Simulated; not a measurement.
# The substitutional impurity Rb_Al in AlN (F-43m) at charge +1, part 2 of 2

Wanted: the geometry of Rb_Al at charge +1 in AlN (F-43m), and the states that it brings. We take a cell of 54 host atoms with 1 Al taken out and 1 Rb put in.

Plane-wave PAW DFT, r2SCAN; relaxation and single points of a defect supercell at fixed charge in a uniform background.

So far: The structure; Relaxation, r2SCAN.

### 3. Levels and charges at this geometry

Level of this step: plane-wave PAW DFT, r2SCAN; single point of a charged defect supercell on the structure relaxed with r2SCAN; PAW set soft_1.

Defect states can disperse in a cell of this size, so the energy is taken again at a 2×2×2 shifted mesh, on the relaxed structure. This run also reports how far each state near the gap is spread, and the spin density at the nuclei.

The sampling is now a 2×2×2 shifted mesh.

qp1_M1.point/input.yaml reads:

```yaml
crystal:
  checkpoint: "../qp1_M1.relax.run"
  host: checkpoint
total_charge: 1
basis:
  ecutwfc: 500
  xc_grid: 2
hamiltonian:
  xc: r2scan
  pseudopotentials: { kind: paw, paw: { folder: soft_1 } }
kpoints:
  mp_grid: { grid: [2, 2, 2], shift: [0.5, 0.5, 0.5] }
magnetization:
  spin_polarized: true
  initial_magnetization: 1
  spin_locking: { lock_magnetization: hard }
scf:
  occupations: { method: fermi_dirac, width: 0.01 }
  max_iter: 80
output:
  forces: true
  eigenvalues: true
  charged_corrections:
    epsilon: 4.64
    static_epsilon: 8.51
    defect_position: [0.333333, 0.666667, 0.666667]
  eigenstates: { localisation: true }
  populations: true
  efg: {}
checkpoint:
  read: "../qp1_M1.relax.run"
  write: "../qp1_M1.point.run"
  compress: false
  write_wavefunctions: false
  write_every: 100000
```

Command:

```sh
$ dft run input.yaml --threads 4 --pin off --max-ram 7536MiB --backend cpu --events-out ev --progress --plain --runs-dir out
```

Numbers of over 12 decimals in the logs are rounded to 6 here.

Log:

```text
[...]
crystal.checkpoint: the structure is that of <dir>, a `relax` run, at its step 17: its result, under r2scan at a charge of 1 e; 54 atoms read, 0 with a starting moment; crystal.structure_sha256 for this input is
Rb: output.efg is read without spin–orbit coupling, which moves field gradients at and beside such atoms by some per cent and up to a factor of two; PAW files take it under magnetization.noncollinear and magnetization.spin_orbit
[...]
Crystal: 54 atoms, lattice volume = 563.102 Å³
Basis set: ecut = 500 eV, 14331 PW (Γ), exchange–correlation on 144×144×144 points (8 copies of the dense FFT grid, shifted against one another)
Bands: 165, of which v1, the nominal top of the filled ones, is band 111 counted from 1 (110 counted from 0)
Symmetry: 1 space group operations
[...]
k-points: 4 of 8 (time reversal used)
[...]
Stability of the state it starts from, as read at its close in the collinear treatment: not read, because the mixer in use, unlike msr1, does not test its closes by its own steps (another_mixer); its run was given moments
Starting moments: Σ|m| = 1 μB on 54 of 54 sites; this step starts from the density that it was given
[...]
SCF iter  11: F=-27802.478901 eV  HF=-27802.478901 eV  |F-HF|=1.09e-8  |Δ(HF+E_count)|=   4.54e-8  Δρ=1.79e-6 (↑1.77e-6 ↓1.79e-6)  dr2=4.05e-8  dr2_τ=5.82e-10  dr2_m=1.55e-9  M=1.000 μB ∫|m|=2.974 μB  ethr=4.52e-11  ⟨swp⟩=9.4  Hψ=5460  notcnv=0
SCF 1 converged in 11 iterations: F = -27802.478901 eV  dr2 = 4.05e-8
[...]
this state was not tested for a lower state beside it, because the mixer in use, unlike msr1, does not test its closes by its own steps (another_mixer; see scf.mixing.algorithm and scf.lower_state_search)
SCF converged after 11 iterations
Magnetization: 1.0000 μB (111.0000 up, 110.0000 down)
Absolute magnetization: 2.9776 μB (∫|ρ↑−ρ↓|, with the PAW one-centre terms)
[...]
Per-site moments (μB) at R_I (Å): [(3.799062420549774e-5, 0.778506), (0.000226616, 0.778787), (-1.6040006577226884e-5, 0.778787), [... 51 left out ...]
Free energy (F): -27802.478901 eV
[...]
Internal energy: -27802.478901 eV  (E = F + TS)
E sigma→0 (E₀):  -27802.478901 eV
Fermi energy:    8.432982 (↑ 8.452647, ↓ 8.432982) eV
[...]
--- Forces (eV/Å), atoms counted from 1 ---
  atom   1  Al     0.02666029     0.05081868     0.05174983
  atom   2  N     -0.03320070    -0.04557125    -0.03729542
  [... 15 atoms left out ...]
  atom  18  N     -0.12408578    -0.03590851    -0.01709677
  [... 6 atoms left out ...]
  atom  25  Al     0.01076560     0.04053264     0.05042299
  [... 3 atoms left out ...]
  atom  29  Al     0.05119766     0.07155115     0.05631136
  atom  30  N     -0.00487356    -0.14824172    -0.09671754
  atom  31  Al     0.00328056     0.00606392     0.09769819
  [... 2 atoms left out ...]
  atom  34  N      0.03277650    -0.06975071    -0.10689379
  atom  35  Rb     0.05160772     0.12028127     0.19341879
  atom  36  N     -0.06647167    -0.10698965    -0.11001983
  [... 10 atoms left out ...]
  atom  47  Al     0.03993676     0.04989292     0.03622919
  [... 5 atoms left out ...]
  atom  53  Al     0.09259764     0.00636557     0.01444844
  [... 1 atom left out ...]
  max |Σ_I F_I| component: 4.09e-2 eV/Å
--- PAW observables at the nuclei: V_zz in 10²¹ V/m², potentials from the cell's mean, atoms counted from 1 ---
  [... 34 lines on atoms farther from the defect left out ...]
  atom  18  N  V_zz =    +7.308261   η = 0.0261   by run symmetry: allowed
            electrostatic potential = -516.445097 V   contact ρ = 1413.919541 e/Å³   contact ρ_s (e/Å³): all electrons +0.745730, valence +1.533264
  [... 12 lines on atoms farther from the defect left out ...]
  atom  25  Al V_zz =    -1.553539   η = 0.5940   by run symmetry: allowed
[...]
atom  29  Al V_zz =    -1.427852   η = 0.5527   by run symmetry: allowed
[...]
atom  30  N  V_zz =    -0.682492   η = 0.1904   by run symmetry: allowed
[...]
atom  31  Al V_zz =    +1.377602   η = 0.9907   by run symmetry: allowed
[...]
atom  34  N  V_zz =    +8.268805   η = 0.0148   by run symmetry: allowed
[...]
atom  35  Rb V_zz =    -5.436022   η = 0.5599   by run symmetry: allowed
[...]
atom  36  N  V_zz =    +7.337797   η = 0.0099   by run symmetry: allowed
[...]
atom  47  Al V_zz =    -1.622893   η = 0.5117   by run symmetry: allowed
[...]
atom  53  Al V_zz =    -1.420097   η = 0.9933   by run symmetry: allowed
[...]
--- Charged-cell corrections in eV (Makov–Payne, q = +1.000 e, ε = 4.640 of the electrons, 8.510 with the ions) ---
[...]
E_corr1          = +0.542727  (monopole, q²α_M/2εL)
  F Makov-Payne    = n/a  (the rows are of the electrons' constant alone; dft place-levels tells what screens the charge)
[...]
--- Band table (eV; the first three rows and the last of 8) ---
[...]
[... further k-points left out ...]
--- Löwdin populations: 54 sites ---
  site symbol       q [e]    m [muB]
     0     Al      1.8717     0.0004
     1      N      6.0372     0.0003
  [... 15 atoms left out ...]
    17      N      5.8398     0.7437
  [... 6 atoms left out ...]
    24     Al      1.8993    -0.0027
  [... 3 atoms left out ...]
    28     Al      1.9024    -0.0072
    29      N      6.0838     0.1545
    30     Al      1.8956    -0.0193
  [... 2 atoms left out ...]
    33      N      5.8108    -0.7877
    34     Rb      7.8301     0.0351
    35      N      5.8374     0.7421
  [... 10 atoms left out ...]
    46     Al      1.8998    -0.0072
  [... 5 atoms left out ...]
    52     Al      1.8957    -0.0187
  [... 1 atom left out ...]
  spilling = 0.008052 (of n_electrons = 221.000000)
```

The job ended after 93 s (4 threads of Arm Neoverse V2, shared host; peak memory 3 GiB).

Under r2SCAN at a 2×2×2 shifted mesh the largest force component on this structure is 0.19 eV/Å, so it isn't at rest in these settings.

From eigenstates.tsv, first k-point; energies on the run's zero. The participation number counts the atoms that a state is spread over, of 54; bands count from 0.

```tsv
spin	band	energy (eV)	occupation	participation	largest share on	share
down	104	6.672	1.00	20.0	N50	0.15
down	105	6.723	1.00	23.2	N32	0.10
down	106	6.753	1.00	24.7	N54	0.08
down	107	6.838	1.00	28.8	N24	0.08
down	108	6.871	1.00	25.6	N30	0.11
down	109	8.023	1.00	4.1	N30	0.47
down	110	8.771	0.00	5.3	N36	0.37
down	111	9.073	0.00	4.2	N18	0.42
down	112	12.050	0.00	47.6	Al15	0.04
down	113	12.191	0.00	45.7	Al15	0.04
down	114	12.221	0.00	45.2	Al15	0.04
up	105	6.649	1.00	22.3	N30	0.11
up	106	6.696	1.00	21.7	N20	0.11
up	107	6.778	1.00	31.2	N44	0.06
up	108	6.825	1.00	27.8	N30	0.08
up	109	6.920	1.00	11.5	N36	0.20
up	110	7.799	1.00	3.1	N30	0.55
up	111	8.983	0.00	2.6	N34	0.61
up	112	12.025	0.00	48.0	Al15	0.03
up	113	12.191	0.00	45.9	Al15	0.04
up	114	12.210	0.00	45.4	Al15	0.04
up	115	12.278	0.00	51.0	N4	0.03
```

Under r2SCAN at the first k-point of a 2×2×2 shifted mesh, the highest filled state is spin down, spread over 4 of 54 atoms, and the lowest empty one, 0.75 eV above it, is spin down, spread over 5 of 54 atoms.

Valence electrons by atom (Löwdin), nearest atoms first, with the excess over far atoms of the same element, which can also hold differences between inequivalent host sites (the log counts sites from 0):

```tsv
atom	distance from the centre (Å)	electrons	excess
Rb35	0.18	7.830	-
N30	2.22	6.084	0.047
N36	2.36	5.837	-0.200
N18	2.39	5.840	-0.197
N34	2.40	5.811	-0.226
Al25	3.11	1.899	0.030
Al29	3.12	1.902	0.034
Al47	3.12	1.900	0.031
```

The largest moments in the atoms' spheres: N34 -0.55, N18 0.52, N36 0.52, N30 0.10, N54 0.07, N42 0.06 μB.

From the caveats of place-levels on the r2SCAN run of this state at a 2×2×2 shifted mesh, each cut to its opening words:

- charge +1 (1 μB): its alignment with the host at atomic sites is doubtful: the mean over the far sites moves by +0.1297 eV from their farther parts to their nearer, more than [...]
- charge +1 (1 μB): flagged: stability check not made

### 4. Outcome

```
charge                                                                 : +1
total moment                                                           : 1.00 μB, locked in the input
energy over the lowest state of this charge, uncorrected               : 0.11 eV
energy gained in the first finished relaxation of this state as set up : 7.31 eV, from the randomly displaced start
largest displacement from the ideal sites                              : 0.51 Å
neighbours of Rb35                                                     : N 2.32, N 2.32, N 2.36, N 2.39, Al 3.04, Al 3.04, Al 3.07 Å
correction by place-levels, image charge and alignment (r2SCAN)        : 0.52 eV
move of Rb35 off its site                                              : 0.18 Å
highest filled state at the first k-point                              : spin down, spread over 4 of 54 atoms
lowest empty state at the first k-point                                : 0.75 eV above it, spin down, spread over 5 of 54 atoms
largest moment in an atom's sphere                                     : -0.55 μB on N34; 2 others come within a tenth of that
```

What this shows: At charge +1 the cell relaxes by 7.31 eV from its start (a figure that depends in part on that start) in its first finished relaxation; after the last one (r2SCAN) atoms stand up to 0.51 Å from the ideal sites; at the first k-point the highest filled state is spread over 4 of 54 atoms and the lowest empty one lies 0.75 eV above it. place-levels (r2SCAN) holds charge +1 at 3 μB (lowest) and 1 μB (0.11 eV over the lowest), and puts (+1/0) at 1.38 eV above the valence top, with a gap of 3.92 eV. Another run of this charge, with another spin or start, lies 0.11 eV lower under r2SCAN at a 2×2×2 shifted mesh, a margin that sampling or further relaxation can turn. The energy fell by 7.307 eV from the randomly displaced start; against the sites as typed, N18 ends farthest off, by 0.51 Å, once the mean shift is taken out. Limits: r2SCAN makes the gap too small and tends to spread out bound carriers; force components of up to 0.19 eV/Å remain in a run at the final settings.

[Logs are printed without paths, hosts, clocks, repeated set-up lines and the standing remarks that a program may print on its own settings, such as how far it seeks lower states.]

[Hosts, paths, dates, database ids (printed as entryN), source tags and the programs' standing remarks are cut or masked in the printed files.]

[A defect's name tells the site on which it was built; relaxed atoms can leave that site.]

[For some hosts the program warned that the k-mesh of the response run may be too coarse for force constants and the static dielectric constant; such warnings are not shown here.]
